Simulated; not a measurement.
## CrCl3: checking a spin model with pencil and paper

Given the computed couplings of CrCl3, work out by hand what they imply, and check the program's own numbers.

Calculated with an electronic-structure code; PBEsol with U = 3.5 eV on Cr d; plane-wave spin-polarised DFT, collinear, default PAW files, exchange couplings from one run's states.

In doubt: couplings from runs with rigid moments are approximate, which bears on exchange couplings and what follows from them.

## (1) Starting point

It takes space group P-1 (No. 2, triclinic). Conventional cell: a = 5.996 Å, b = 5.996 Å, c = 6.290 Å, α = 98.59°, β = 98.71°, γ = 119.95°. Nearest to Cr lie 6 Cl at 2.35 Å. Nearest to Cl lie 2 Cr at 2.35 Å. Cl has 2 Cr at 2.35 Å nearest. Nearest to Cl lie 2 Cr at 2.35 Å. Farther neighbours and most contacts between anions are not listed.

## (2) What the run gave

File input.yaml:

```yaml
crystal:
  lattice:
    - [5.9959697142, 0.0, 0.0]
    - [-2.9939539373, 5.1951073216, 0.0]
    - [-0.9521325814, -1.6335001831, 5.9990567184]
  atoms:
    - { symbol: Cr, position: [0.16669417, 0.83326796, 0.99999691], spin: 2.8 }
    - { symbol: Cr, position: [0.83330583, 0.16673204, 3.09e-06], spin: 2.8 }
    - { symbol: Cl, position: [0.07390778, 0.42990995, 0.77754879] }
    - { symbol: Cl, position: [0.5703443, 0.9256745, 0.22233403] }
    - { symbol: Cl, position: [0.78631975, 0.78664955, 0.77657974] }
    - { symbol: Cl, position: [0.21368025, 0.21335045, 0.22342026] }
    - { symbol: Cl, position: [0.4296557, 0.0743255, 0.77766597] }
    - { symbol: Cl, position: [0.92609222, 0.57009005, 0.22245121] }
magnetization:
  spin_polarized: true
kpoints:
  mp_grid: { grid: [6, 6, 4] }
  band_path:
    path:
      - [0.0, 0.0, 0.0]
      - [0.0, 0.0, 0.5]
      - [-0.5, 0.5, 0.0]
      - [0.0, 0.0, 0.0]
      - [0.0, -0.5, 0.0]
      - [-0.5, 0.0, 0.5]
      - [0.0, 0.0, 0.0]
    npoints: 11
hamiltonian:
  xc: pbesol
  hubbard:
    sites: [{ species: Cr, l: d, u_eff: 3.5, starting_ns: occupation_matrices }]
    projectors: ortho-atomic
scf:
  occupations: { method: fermi_dirac, width: 0.05 }
  lower_state_search: "off"
output:
  write_bands: true
  eigenstates:
    nscf_kmesh: { grid: [6, 6, 4] }
    top_band: c52
    exchange_couplings: { magnetic: [{ species: Cr }] }
checkpoint:
  read: ground.run
```

Started as:

```console
$ dft run input.yaml --threads 8 --pin off --max-ram 15360MiB --backend cpu --events-out ev --progress --plain --runs-dir out
```

Numbers of over 12 decimals in the logs are rounded to 6 here.

Log:

```text
[...]
k-point 0 ↑: bands = [... 31 lower, 1.9039, 2.0479, 2.3601, 2.4109, 2.4719, 2.7260, 2.7450, 5.2198, ... 7 higher]
  k-point 1 ↑: bands = [... 31 lower, 1.8681, 1.8695, 2.3240, 2.4308, 2.4311, 2.7183, 2.7218, 5.2553, ... 7 higher]
  k-point 2 ↑: bands = [... 31 lower, 1.8644, 1.8774, 2.2864, 2.3947, 2.5051, 2.6872, 2.7101, 5.2427, ... 7 higher]
  k-point 75 ↓: bands = [... 31 lower, 2.3501, 6.7875, 6.8515, 6.9810, 7.0645, 7.1750, 7.2301, 7.2602, ... 7 higher]
Occupation matrices written to <dir>
[key lines of the parts left out:]
SCF converged after 13 iterations
Magnetization: 6.0000 μB (38.0000 up, 32.0000 down)
Free energy (F): -13068.062909 eV
Fermi energy:    4.008903 eV
```

It took 5.2 min on 8 threads of Arm Neoverse V1, shared host; peak memory 2.7 GiB; 41 min of CPU time.

This run about the ferromagnetic state, at constrained moments, gave the couplings below. The convention is E = −Σ J_ij e_i·e_j over ordered pairs of unit vectors, so every pair counts twice and J > 0 favours parallel moments. The Cr atoms that carry the moments see the same couplings, so one of them stands for all; s is +1 for neighbours whose moment is parallel in this state and −1 for opposed ones.

```
distance (Å)  neighbours z   s  J (meV)
        3.46             3  +1     4.51
        6.00             6  +1    0.205
```

Shells beyond 6.00 Å are left out: from this cut on the running sum stays, over the next shells, within 2.5 % of the sum out to 11.8 Å, so closeness to the program's value is partly built in; the exercise shows the formula.

## (3) Mean-field temperature

Replace the neighbours of one spin by their thermal mean, ⟨e_j⟩ = s_j m ẑ. Since each pair enters the energy twice, the spin feels E = −h e_z with h = 2 J₀ m and J₀ = Σ z s J. A classical unit vector in this field has m = L(h/k_BT), and the Langevin function starts as L(x) ≈ x/3. A solution with m ≠ 0 first appears where 2 J₀/(3 k_BT) = 1.

| distance (Å) | z × s × J | term (meV) | running J₀ (meV) | 2 J₀/3k_B (K) |
| --- | --- | --- | --- | --- |
| 3.46 | 3 × (+1) × (4.51) | 13.5 | 13.5 | 105 |
| 6.00 | 6 × (+1) × (0.205) | 1.23 | 14.8 | 114 |

With k_B = 0.08617 meV/K: T = 2 × 14.76 / (3 × 0.08617) = 114 K. The program, summing all shells, gives 113 K.

## (4) Energies of other orders

The energy of a collinear order is −Σ z s J a spin, with the signs s of that order. Summed by program over every pair out to 11.8 Å, against the free energies of self-consistent runs at a smearing of 0.05 eV (meV a magnetic atom, above «ferro ++»; q in fractions of the reciprocal vectors of the smallest cell):

| typed order | from the couplings | self-consistent | largest moment (μB) |
| --- | --- | --- | --- |
| antiferro q=(1/2,1/2,0) +−−+ | 10.2 | 9.20 | 2.81 |
| antiferro q=(0,1/2,0) +−−+ | 10.4 | 9.35 | 2.81 |
| antiferro q=(0,1/2,1/2) +−+− | 10.4 | 9.42 | 2.81 |
| antiferro +− | 26.8 | 23.0 | 2.79 |
| antiferro q=(0,0,1/2) +−+− | 26.8 | 23.0 | 2.79 |

## (5) Outcome

| Property | Result |
| --- | --- |
| J₀ from the table | 14.8 meV |
| mean-field temperature by hand | 114 K |
| mean-field temperature of the program | 113 K |

The table gives J₀ = 14.8 meV and a mean-field temperature of 114 K, 0.73 % from the program's value. Summed by distance, the neighbours at 3.46 Å support the order most, with 13.5 meV. The couplings miss the energies of the other orders by up to 17 %; leaving out the last 1 Å of pairs moves the sums by under 0.01 meV. Couplings as large as those listed do not join the spins in all three directions, so the real order hangs on weaker ones, and an isotropic model of layers or chains alone would not order above 0 K. Fluctuations lower the estimate: 40.6 K by Tyablikov, against 113 K in mean field.

To bear in mind: In sibling runs with other settings (the kind of rotation, the Hubbard U, the functional and Hund's J; 2 of 7 at rigid moments) the mean-field temperature, where this order stays the lowest by its couplings, runs from 65.2 to 132 K; it is not, or not firmly, in 1 (U = 0). This exercise is set only for crystals whose listed pairs give the program's mean-field value within 4 %, so that agreement is no test of the method. Temperatures are for classical spins of fixed length. The cell is a computed entry of a database, at its computed volume; whether it is the phase that this substance takes at low temperature was not checked, so the results belong to this structure alone. Left out of this account: 8 Monte Carlo runs that failed a check (kept pairs that miss the full mean field or do not join the spins in all directions, a cold end out of equilibrium, or a doubtful anisotropy). The program's own search for lower states was off in the run that this rests on.

[Logs and program files are shortened in this print: banners, set-up blocks, solver, clock and traceback lines can be left out without a mark of their own.]

[Logs are printed without paths, hosts, clocks, repeated set-up lines and the standing remarks that a program may print on its own settings, such as how far it seeks lower states.]

[Hosts, paths, dates, database ids (printed as entryN), source tags and the programs' standing remarks are cut or masked in the printed files.]

[Where a cell is said to come from a database of computed structures, the database is the Materials Project.]
